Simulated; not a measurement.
**Grüneisen parameters and expansion of SnSe2 (P-3m1)**

Wanted: mode Grüneisen parameters of SnSe2 and a free-energy fit over volumes.

Method: DFT LDA, scalar-relativistic, plane waves, PAW; PAW set soft_1.

## 1. The starting structure

Symmetry: P-3m1, No. 164, trigonal system. Conventional cell: a = 3.811 Å, b = 3.811 Å, c = 6.136 Å, α = 90.00°, β = 90.00°, γ = 120.00°. Sn has 6 Se at 2.68 Å nearest. Se has 3 Sn at 2.68 Å nearest. Farther neighbours and most contacts between anions are not listed.

## 2. A first coarse run

Before spending time, one coarse run tells the gap and the pressure of the starting cell.

File input.yaml:

```yaml
crystal:
  lattice:
    - [3.811, 0.0, 0.0]
    - [-1.9055, 3.3004228138, 0.0]
    - [0.0, 0.0, 6.136]
  atoms:
    - { symbol: Sn, position: [0.0, 0.0, 0.0] }
    - { symbol: Se, position: [0.3333333333, 0.6666666667, 0.249] }
    - { symbol: Se, position: [0.6666666667, 0.3333333333, 0.751] }
kpoints:
  mp_grid: { grid: [6, 6, 4] }
hamiltonian:
  xc: lda
  pseudopotentials: { kind: paw, paw: { folder: soft_1 }, xc_functional: pbe }
scf:
  occupations: { method: gaussian, width: 0.1 }
  lower_state_search: "off"
output:
  forces: true
  stress: true
  eigenvalues: true
```

Launch:

```
dft run input.yaml --threads 18 --pin off --max-ram 92160MiB --backend cuda --events-out ev --progress --plain --runs-dir out --max-vram 78GiB
```

Numbers of over 12 decimals in the logs are rounded to 6 here.

Log:

```text
Engine: dft, aarch64-unknown-linux-gnu
Pseudopotentials: kind: paw
Pseudopotential: Sn, paw, valence charge 14, recommended cutoff 420 eV (normal), soft_1/Sn.paw
Pseudopotential: Se, paw, valence charge 16, recommended cutoff 420 eV (normal), soft_1/Se.paw
Functional definition: SPW92
  exchange = slater_x
  correlation = pw_c
device memory: the entry about to start is reckoned to put 1.1 GiB on a device that reports 133.0 GiB free (of which the cap on the GPU budget leaves the run 78.0 GiB)
GPU FFT provider: cuFFT
GPU libraries: cuBLAS 13.8.1, cuFFT 12.4.0, cuSOLVER 12.3.2
GPU matrix products: emulated (plane waves: as basis.precision tells), large ones in fixed point in workspaces of 1.00 GiB
Crystal: 3 atoms, lattice volume = 77.178 Å³
Basis set: ecut = 420 eV, 1485 PW (Γ)
Bands: 28, of which v1, the nominal top of the filled ones, is band 23 counted from 1 (22 counted from 0)
Symmetry: 12 space group operations
Space group: P-3m1 (ITA 164), of the structure as read, at distance tolerance 4.3e-5 Å
k-points: 24 of 144
Non-local potential: Sn, projectors of the file, l = 0: 2, l = 1: 2, l = 2: 2, l = 3: 1
Non-local potential: Se, projectors of the file, l = 0: 2, l = 1: 2, l = 2: 3, l = 3: 1
PAW form: soft (Blöchl's): semilocal exchange-correlation on the pseudo side does not see the compensation charge
PAW frozen core: Sn, regenerated for the run's functional, and the local potential with it (the file was generated under x = pbe(κ = 0.804, μ = 0.219515), c = pbe(β = 0.066725))
PAW frozen core: Se, regenerated for the run's functional, and the local potential with it (the file was generated under x = pbe(κ = 0.804, μ = 0.219515), c = pbe(β = 0.066725))
PAW one-centre angular grid: Sn, 590 points (default); XC on 64 Gauss nodes
PAW one-centre angular grid: Se, 590 points (default); XC on 64 Gauss nodes
Initial density: superposition of atomic densities (chi_scale 0.1, normalization cell, long waves kept (reshape's long-wave potential 0.09 eV rms))
Initial wavefunctions: pseudopotential atomic-orbital guess
GPU buffer pool allocated for 32805 grid points (all kernels)
GPU transforms: local potential and band sums: pruned to the plane-wave sphere, on 25×25×45
Functional: x = slater, c = lda
SCF iter   1: F=—  HF=-16647.483589 eV  |F-HF|=—  |Δ(HF+E_count)|=         —  Δρ=3.09e-2  dr2=1.50e0  ethr=3.10e-3  ⟨swp⟩=6.6  Hψ=3047  notcnv=0
preconditioner: auto → Resta (q_TF=auto, 2.503 Å⁻¹)  ε∞=3.9  [insulator: Δε(μ)=0.535 eV  Ē_g=9.999 eV  σ=0.100 eV  W_gap=1.00  n_scr=22 (ndim 8)  ℏωp=16.9 eV  f_vac=0.045  D(μ)=0.00/eV (n_scr^D=0)  ε∞_Penn≈3.9]
SCF iter   2: F=—  HF=-16647.127988 eV  |F-HF|=—  |Δ(HF+E_count)|=   3.56e-1  Δρ=1.54e-2  dr2=2.27e-1  ethr=3.10e-3  ⟨swp⟩=2.3  Hψ=1004  notcnv=0
SCF iter   3: F=—  HF=-16647.059137 eV  |F-HF|=—  |Δ(HF+E_count)|=   6.89e-2  Δρ=4.24e-3  dr2=1.23e-2  ethr=4.94e-4  ⟨swp⟩=2.1  Hψ=894  notcnv=0
SCF iter   4: F=—  HF=-16647.056218 eV  |F-HF|=—  |Δ(HF+E_count)|=   2.92e-3  Δρ=8.78e-4  dr2=8.95e-4  ethr=2.68e-5  ⟨swp⟩=2.0  Hψ=1341  notcnv=0
SCF iter   5: F=—  HF=-16647.055926 eV  |F-HF|=—  |Δ(HF+E_count)|=   2.92e-4  Δρ=4.04e-4  dr2=1.17e-4  ethr=1.95e-6  ⟨swp⟩=2.0  Hψ=1224  notcnv=0
SCF iter   6: F=—  HF=-16647.056001 eV  |F-HF|=—  |Δ(HF+E_count)|=   7.44e-5  Δρ=9.85e-5  dr2=8.27e-6  ethr=2.55e-7  ⟨swp⟩=2.8  Hψ=1242  notcnv=0
SCF iter   7: F=—  HF=-16647.056054 eV  |F-HF|=—  |Δ(HF+E_count)|=   5.34e-5  Δρ=2.61e-5  dr2=4.68e-7  ethr=1.80e-8  ⟨swp⟩=2.1  Hψ=1183  notcnv=0
SCF iter   8: F=-16647.056055 eV  HF=-16647.056055 eV  |F-HF|=9.23e-9  |Δ(HF+E_count)|=   4.53e-7  Δρ=4.33e-6  dr2=3.12e-8  ethr=2.17e-10  ⟨swp⟩=6.2  Hψ=3027  notcnv=0
SCF 1 converged in 8 iterations: F = -16647.056055 eV  dr2 = 3.12e-8
  greatest PAW one-centre occupation: 1.000 electrons in one spin orbital (limit 2), on the Se atom at site 2 (counted from 0), in its partial waves of l = 2
SCF converged after 8 iterations
Free energy (F): -16647.056055 eV
Harris-Foulkes:  -16647.056055 eV  (|F-HF|=9.23e-9)
Internal energy: -16647.056055 eV  (E = F + TS)
E sigma→0 (E₀):  -16647.056055 eV
Entropy (-TS):   -0.000000 eV (-0.000 meV/atom)
Fermi energy:    7.910898 eV
--- Per-component energies (eV) ---
  E_band       = -885.988311
  E_kinetic    = 393.672933
  E_local      = -6732.550082  (includes V_loc(G=0)·N_el)
  E_nonlocal   = -550.977922
  E_hartree    = 3491.913016
  E_xc         = -294.727904
  E_vxc        = -262.668391  (∫ρ·V_xc dr)
  E_paw        = -8319.050585  (= ΣΔE_a)
  E_vpaw       = -717.286590  (= ΣTr[D̂ρ^β])
  E_aug_tail   = -0.000499  (compensation charges beyond the density's cutoff)
  E_ewald      = -4640.194622
  E_core_change = 4.859611  (= ΣΔE_core)
  E_smearing   = -0.000000  (= −TS)
  E_closure    = -0.000000  (closes the sum)
  Σ components = -16647.056055   (vs F -16647.056055, Δ=0.00e0)
--- Forces (eV/Å), atoms counted from 1 ---
  atom   1  Sn     0.00000000     0.00000000     0.00000000
  atom   2  Se     0.00000000     0.00000000     0.46442127
  atom   3  Se    -0.00000000    -0.00000000    -0.46442127
  max |Σ_I F_I| component: 5.55e-17 eV/Å
--- Stress (GPa, compression-positive) ---
        0.289768       0.000000      -0.000000
       -0.000000       0.289768      -0.000000
       -0.000000       0.000000       1.805256
  P = ⅓ Tr σ = 0.7949 GPa (7.949 kbar)
--- Band table (eV; the first three rows and the last of 24) ---
  k-point 0: bands = [... 19 lower, 6.8763, 7.2034, 7.2034, 7.5752, 8.4537, 10.3788, 12.1233, 12.1233, ... 1 higher]
  k-point 1: bands = [... 19 lower, 6.8240, 6.8240, 7.2883, 7.2883, 9.3722, 10.3811, 11.9832, 11.9832, ... 1 higher]
  k-point 2: bands = [... 19 lower, 6.7862, 6.7862, 7.3597, 7.3597, 9.8967, 10.3348, 11.8503, 11.8503, ... 1 higher]
  k-point 23: bands = [... 19 lower, 3.3377, 3.8274, 7.2174, 7.2174, 10.0254, 12.1845, 12.1845, 13.6827, ... 1 higher]
```

Elapsed: 1.2 s, on 1 × NVIDIA GB200 with 18 threads of Arm Neoverse V2, shared host; peak memory 1.1 GiB; 1.9 s of CPU time.

In the SCF lines HF is the Harris–Foulkes energy and dr2 the Hartree energy of the density residual, in eV; the loop may stop once dr2 is under the threshold and the program's other checks hold. Hψ counts applications of the Hamiltonian.

Numbers from this step:

* pressure: 0.7949 GPa
* volume per atom: 25.73 Å³/atom
* gap on the k-mesh: 0.6887 eV

Force by atom:

```
atom  x (eV/Å)  y (eV/Å)  z (eV/Å)   size
 Sn1     0.000     0.000     0.000  0.000
 Se2     0.000     0.000     0.464  0.464
 Se3     0.000     0.000    -0.464  0.464
```

The start is under 0.79 GPa at this level and looks like an insulator or semiconductor on this mesh.

## 3. Finding the static equilibrium

The vibrations must be taken about the equilibrium of this functional, not about the starting cell, so the structure is relaxed.

input.yaml, the sections that differ from step 2:

```yaml
kpoints:
  mp_grid: { grid: [9, 9, 6] }
scf:
  occupations: { method: gaussian, width: 0.02 }
  lower_state_search: "off"
relax:
  adjacent_minimum: "off"
  f_tol: 0.005
  max_steps: 80
  cell: { stress_tol: 0.05 }
# crystal, hamiltonian, output: as in step 2
```

Log:

```text
[...]
Crystal: 3 atoms, lattice volume = 77.178 Å³
Basis set: ecut = 420 eV, 1485 PW (Γ)
Bands: 28, of which v1, the nominal top of the filled ones, is band 23 counted from 1 (22 counted from 0)
Symmetry: 12 space group operations
[...]
k-points: 62 of 486
[...]
SCF iter   1: F=—  HF=-16647.495996 eV  |F-HF|=—  |Δ(HF+E_count)|=         —  Δρ=3.08e-2  dr2=1.51e0  ethr=3.10e-3  ⟨swp⟩=7.5  Hψ=8234  notcnv=0
[...]
SCF iter   2: F=—  HF=-16647.139276 eV  |F-HF|=—  |Δ(HF+E_count)|=   3.57e-1  Δρ=1.53e-2  dr2=2.25e-1  ethr=3.10e-3  ⟨swp⟩=2.0  Hψ=2504  notcnv=0  defer=62
[...]
SCF iter   8: F=-16647.067638 eV  HF=-16647.067638 eV  |F-HF|=1.14e-8  |Δ(HF+E_count)|=   4.52e-7  Δρ=4.16e-6  dr2=2.77e-8  ethr=2.17e-10  ⟨swp⟩=11.0  Hψ=8468  notcnv=0
SCF 1 converged in 8 iterations: F = -16647.067638 eV  dr2 = 2.77e-8
[...]
relax step   1: F+E_penalty+E_count = -16647.06763849 eV  Δ(F+E_penalty+E_count) = +0.000e0 eV  max|allowed force component| = 4.740e-1 eV/Å  Δτ_max = 0.0000 Å  P = +0.758 GPa  Ω = 77.178 Å³  (8 SCF iters, dr2 threshold 1.00e-7 eV, accepted)
[...]
Crystal: 3 atoms, lattice volume = 73.139 Å³
Basis set: ecut = 420 eV, 1389 PW (Γ)
[...]
iter 1 solved again at ethr=3.79e-4 eV; its pass at ethr=3.10e-3 eV (dr2=1.74e-1 eV) is discarded
[...]
SCF iter   2: F=—  HF=-16646.985566 eV  |F-HF|=—  |Δ(HF+E_count)|=   4.83e-2  Δρ=5.64e-3  dr2=1.76e-2  ethr=3.79e-4  ⟨swp⟩=3.0  Hψ=2402  notcnv=0
[...]
SCF iter   6: F=-16646.980643 eV  HF=-16646.980643 eV  |F-HF|=1.06e-7  |Δ(HF+E_count)|=   6.67e-6  Δρ=2.06e-5  dr2=1.14e-7  ethr=6.52e-10  ⟨swp⟩=5.0  Hψ=11134  notcnv=0
SCF 2 converged in 6 iterations: F = -16646.980643 eV  dr2 = 1.14e-7
relax step   2: F+E_penalty+E_count = -16646.98064261 eV  Δ(F+E_penalty+E_count) = +8.700e-2 eV  max|allowed force component| = 8.592e-1 eV/Å  Δτ_max = 0.1944 Å  P = -1.999 GPa  Ω = 73.139 Å³  energy of the carried Pulay correction = +4.403e-4 eV  (6 SCF iters, dr2 threshold 3.00e-7 eV, rejected (line search))
[...]
Crystal: 3 atoms, lattice volume = 74.596 Å³
[...]
SCF 3 converged in 10 iterations: F = -16647.101249 eV  dr2 = 4.45e-12
[...]
relax step   3: F+E_penalty+E_count = -16647.10124929 eV  Δ(F+E_penalty+E_count) = -3.361e-2 eV  max|allowed force component| = 4.950e-2 eV/Å  Δτ_max = 0.0941 Å  P = -0.258 GPa  Ω = 74.596 Å³  energy of the carried Pulay correction = +2.788e-4 eV  (10 SCF iters, accepted)
[...]
relax step   4: F+E_penalty+E_count = -16647.10310988 eV  Δ(F+E_penalty+E_count) = -1.861e-3 eV  max|allowed force component| = 1.069e-2 eV/Å  Δτ_max = 0.0106 Å  P = +0.036 GPa  Ω = 73.938 Å³  energy of the carried Pulay correction = +3.514e-4 eV  (5 SCF iters, dr2 threshold 3.00e-7 eV, accepted)
[...]
relax step   5: F+E_penalty+E_count = -16647.10367925 eV  Δ(F+E_penalty+E_count) = -5.694e-4 eV  max|allowed force component| = 7.851e-3 eV/Å  Δτ_max = 0.0080 Å  P = +0.089 GPa  Ω = 73.629 Å³  energy of the carried Pulay correction = +3.857e-4 eV  (5 SCF iters, dr2 threshold 1.33e-7 eV, accepted)
[...]
relax step   6: F+E_penalty+E_count = -16647.10369977 eV  Δ(F+E_penalty+E_count) = -2.053e-5 eV  max|allowed force component| = 3.366e-3 eV/Å  Δτ_max = 0.0003 Å  P = +0.023 GPa  Ω = 73.686 Å³  energy of the carried Pulay correction = +3.793e-4 eV  (4 SCF iters, dr2 threshold 2.53e-8 eV, accepted)
[...]
SCF iter   3: F=—  HF=-16647.103339 eV  |F-HF|=—  |Δ(HF+E_count)|=   1.12e-8  Δρ=6.20e-6  dr2=7.90e-9  ethr=2.01e-10  ⟨swp⟩=1.2  Hψ=1859  notcnv=0
[...]
SCF iter   5: F=-16647.103339 eV  HF=-16647.103339 eV  |F-HF|=1.09e-11  |Δ(HF+E_count)|=  1.46e-11  Δρ=2.15e-7  dr2=1.44e-11  ethr=1.00e-12  ⟨swp⟩=6.5  Hψ=8793  notcnv=0
SCF 7 converged in 5 iterations: F = -16647.103339 eV  dr2 = 1.44e-11
relax step   7: F+E_penalty+E_count = -16647.10333857 eV  Δ(F+E_penalty+E_count) = +3.612e-4 eV  max|allowed force component| = 3.465e-3 eV/Å  Δτ_max = 0.0000 Å  P = +0.022 GPa  Ω = 73.686 Å³  stress off target by 2.23e-2 GPa  SCF on the basis re-selected at this cell (its energy is not comparable with the rows above)  (5 SCF iters)
basis re-selected at this cell: Δ(F+E_penalty+E_count) = +3.612e-4 eV, ΔP = -0.001 GPa vs the last step (what re-selecting the basis moved, of the pressure what is left beyond the Pulay correction that the steps carried, after the strain that the cell walked since its last selection, with what the two solves' SCF thresholds leave and, on support functions, any second-order correction that the steps lacked; it is no measure of the basis error at this ecutwfc). The dense FFT grid was sized anew with the basis: this SCF ran on 27×27×40 points, the steps before it on 27×27×45, so part of this shift can come from that change (see relax.cell in the input reference). [rest of the remark cut]
SCF converged after 5 iterations
Free energy (F): -16647.103339 eV
[...]
Internal energy: -16647.103339 eV  (E = F + TS)
E sigma→0 (E₀):  -16647.103339 eV
Fermi energy:    8.610191 eV
[...]
--- Forces (eV/Å), atoms counted from 1 ---
  atom   1  Sn     0.00000000     0.00000000     0.00000000
  atom   2  Se    -0.00000000    -0.00000000     0.00346525
  atom   3  Se    -0.00000000     0.00000000    -0.00346525
  max |Σ_I F_I| component: 2.31e-18 eV/Å
--- Stress (GPa, compression-positive) ---
        0.022297       0.000000      -0.000000
       -0.000000       0.022297      -0.000000
       -0.000000      -0.000000       0.021961
  P = ⅓ Tr σ = 0.0222 GPa (0.222 kbar)
--- Band table (eV; the first three rows and the last of 62) ---
  k-point 0: bands = [... 19 lower, 7.6937, 7.8630, 7.8630, 8.4014, 9.0860, 11.2507, 12.9168, 12.9168, ... 1 higher]
  k-point 1: bands = [... 19 lower, 7.6145, 7.6145, 7.9706, 7.9706, 9.8175, 11.2590, 12.7984, 12.7984, ... 1 higher]
  k-point 2: bands = [... 19 lower, 7.5329, 7.5329, 8.1111, 8.1111, 10.5412, 11.2306, 12.5758, 12.5758, ... 1 higher]
  k-point 61: bands = [... 19 lower, 3.8821, 4.3615, 8.0834, 8.0834, 10.7395, 12.5430, 12.5430, 14.0496, ... 1 higher]
--- Relaxed structure (6 steps of the walk, 5 accepted, 1 SCFs on fresh bases) ---
  F+E_penalty+E_count = -16647.10333857 eV   max|allowed force component| = 3.465e-3 eV/Å   (the final SCF, on the basis selected at the relaxed cell)
  cell:  # Å, volume = 73.6863 Å³
    - [3.799707, 0, -2.0775073449282015e-17]
    - [-1.899853, 3.290643, 1.0387536724641006e-17]
    - [-3.3449449143329573e-17, 0, 5.893261]
  atoms:
    - { symbol: Sn, position: [0, 0, -1.8847495393055272e-19] }
    - { symbol: Se, position: [0.333333, 0.666667, 0.267429] }
    - { symbol: Se, position: [0.666667, 0.333333, 0.732571] }
```

Elapsed: 11 s, on 1 × NVIDIA GB200 with 18 threads; peak memory 1.1 GiB; 24 s of CPU time.

Relaxation path:

```
step  energy less that of the first step (eV)  largest force component (eV/Å)  pressure (GPa)  volume (Å³)
   1                                   0.0000                          0.4740            0.76        77.18
   2                                   0.0870                          0.8592           -2.00        73.14
   3                                  -0.0336                          0.0495           -0.26        74.60
   4                                  -0.0355                          0.0107            0.04        73.94
   5                                  -0.0360                          0.0079            0.09        73.63
   6                                  -0.0361                          0.0034            0.02        73.69
  7*                                  -0.0357                          0.0035            0.02        73.69
```

Relaxation steps marked * repeat the geometry before them on a plane-wave basis chosen anew for their cell, so energy and pressure can jump there. Relaxation step 2 was tried and not accepted.

The run keeps the 12 symmetry operations that it works with, so distortions that break them were not tested.

```
conventional cell, symmetrised  before  after  change
                         a (Å)   3.811  3.800  -0.3 %
                         b (Å)   3.811  3.800  -0.3 %
                         c (Å)   6.136  5.893  -4.0 %
              volume (Å³/atom)   25.73  24.56  -4.5 %
```

The atoms that moved most (Å, as changes of fractional coordinates times the final cell):

```
atom     dx     dy      dz  length
 Se2  0.000  0.000   0.109   0.109
 Se3  0.000  0.000  -0.109   0.109
```

The relaxed structure:

```xyz
3
Lattice="3.7997 0.0000 0.0000 -1.8999 3.2906 0.0000 0.0000 0.0000 5.8933" Properties=species:S:1:pos:R:3 pbc="T T T"
Sn    0.0000    0.0000    0.0000
Se    0.0000    2.1938    1.5760
Se    1.8999    1.0969    4.3172
```

This step gave:

| Quantity | Value |
| --- | --- |
| pressure | 0.02219 GPa |
| gap on the k-mesh | 0.2084 eV |
| volume per atom | 24.56 Å³/atom |

The relaxation ends with a largest force component of 0.0035 eV/Å and a pressure of 0.02 GPa.

## 4. A second relaxation

The relaxation is run once more from where the first one ended, as the script does after a large change of volume or of the gap, with mesh and occupations reviewed.

input.yaml, the sections that differ from step 3:

```yaml
crystal:
  lattice:
    - [3.7997069614, 0.0, 0.0]
    - [-1.8998534807, 3.2906427555, 0.0]
    - [0.0, 0.0, 5.8932614486]
  atoms:
    - { symbol: Sn, position: [0.0, 0.0, 0.0] }
    - { symbol: Se, position: [0.3333333333, 0.6666666667, 0.2674291802] }
    - { symbol: Se, position: [0.6666666667, 0.3333333333, 0.7325708198] }
kpoints:
  mp_grid: { grid: [12, 12, 6] }
scf:
  occupations: { method: gaussian, width: 0.01 }
  lower_state_search: "off"
# hamiltonian, output, relax: as in step 3
```

Log:

```text
[...]
Crystal: 3 atoms, lattice volume = 73.686 Å³
Basis set: ecut = 420 eV, 1459 PW (Γ)
Bands: 28, of which v1, the nominal top of the filled ones, is band 23 counted from 1 (22 counted from 0)
Symmetry: 12 space group operations
[...]
k-points: 100 of 864
[...]
--- Relaxed structure (3 steps of the walk, 2 accepted, 1 SCFs on fresh bases) ---
[...]
cell:  # Å, volume = 73.6767 Å³
    - [3.799642, 0, 0]
    - [-1.899821, 3.290586, 0]
    - [-1.0964587671745614e-19, 0, 5.892699]
  atoms:
    - { symbol: Sn, position: [0, 0, 0] }
    - { symbol: Se, position: [0.333333, 0.666667, 0.267569] }
    - { symbol: Se, position: [0.666667, 0.333333, 0.732431] }
[key lines of the parts left out:]
SCF converged after 3 iterations
Free energy (F): -16647.104447 eV
Fermi energy:    8.629509 eV
P = ⅓ Tr σ = 0.0016 GPa (0.016 kbar)
```

Run time: 7 s. Hardware: 1 × NVIDIA GB200 with 18 threads; peak memory 1.1 GiB.

Little changed from the start: no atom moved by 0.005 Å and no cell edge by 0.1 %.

Numbers from this step:

| Quantity | Value |
| --- | --- |
| pressure | 0.001604 GPa |
| gap on the k-mesh | 0.1685 eV |

## 5. Relaxing to small residual forces and stress

The relaxation is repeated with tighter thresholds on force and stress, since phonons are sensitive to what is left; a change of mesh or smearing in the input moves the cell too.

input.yaml, the sections that differ from step 4:

```yaml
crystal:
  lattice:
    - [3.7996419896, 0.0, 0.0]
    - [-1.8998209948, 3.2905864883, 0.0]
    - [0.0, 0.0, 5.8926985223]
  atoms:
    - { symbol: Sn, position: [0.0, 0.0, 0.0] }
    - { symbol: Se, position: [0.3333333333, 0.6666666667, 0.2675692883] }
    - { symbol: Se, position: [0.6666666667, 0.3333333333, 0.7324307117] }
relax:
  adjacent_minimum: "off"
  f_tol: 0.001
  max_steps: 60
  cell: { stress_tol: 0.01 }
# kpoints, hamiltonian, scf, output: as in step 4
```

Log:

```text
[...]
GPU FFT provider: cuFFT
GPU libraries: cuBLAS 13.8.1, cuFFT 12.4.0, cuSOLVER 12.3.2
[...]
Crystal: 3 atoms, lattice volume = 73.677 Å³
Basis set: ecut = 420 eV, 1459 PW (Γ)
Bands: 28, of which v1, the nominal top of the filled ones, is band 23 counted from 1 (22 counted from 0)
Symmetry: 12 space group operations
[...]
k-points: 100 of 864
[...]
--- Relaxed structure (1 steps of the walk, 1 accepted, 1 SCFs on fresh bases) ---
[...]
cell:  # Å, volume = 73.6767 Å³
    - [3.799642, 0.0, 0.0]
    - [-1.899821, 3.290586, 0.0]
    - [0.0, 0.0, 5.8926985223]
  atoms:
    - { symbol: Sn, position: [0.0, 0.0, 0.0] }
    - { symbol: Se, position: [0.333333, 0.666667, 0.267569] }
    - { symbol: Se, position: [0.666667, 0.333333, 0.732431] }
[key lines of the parts left out:]
SCF converged after 6 iterations
Free energy (F): -16647.104447 eV
Fermi energy:    8.629508 eV
P = ⅓ Tr σ = 0.0016 GPa (0.016 kbar)
```

Wall time 4.6 s (1 × NVIDIA GB200 with 18 threads); peak memory 1.1 GiB; 14 s of CPU time.

Little changed from the start: no atom moved by 0.005 Å and no cell edge by 0.1 %.

The residual pressure is 0.0016 GPa, small enough for phonons.

(Continued in part 2 of 4.)

[Logs are printed without paths, hosts, clocks, repeated set-up lines and the standing remarks that a program may print on its own settings, such as how far it seeks lower states.]

[Hosts, paths, dates, database ids (printed as entryN), source tags and the programs' standing remarks are cut or masked in the printed files.]

[A step with changed settings may run another functional than the one named; its input shows which.]

[Pressures of single members of a volume series are the stress at the run's cutoff; with an incomplete basis they can lie off −dE/dV of the same runs, and they are not shown converged.]
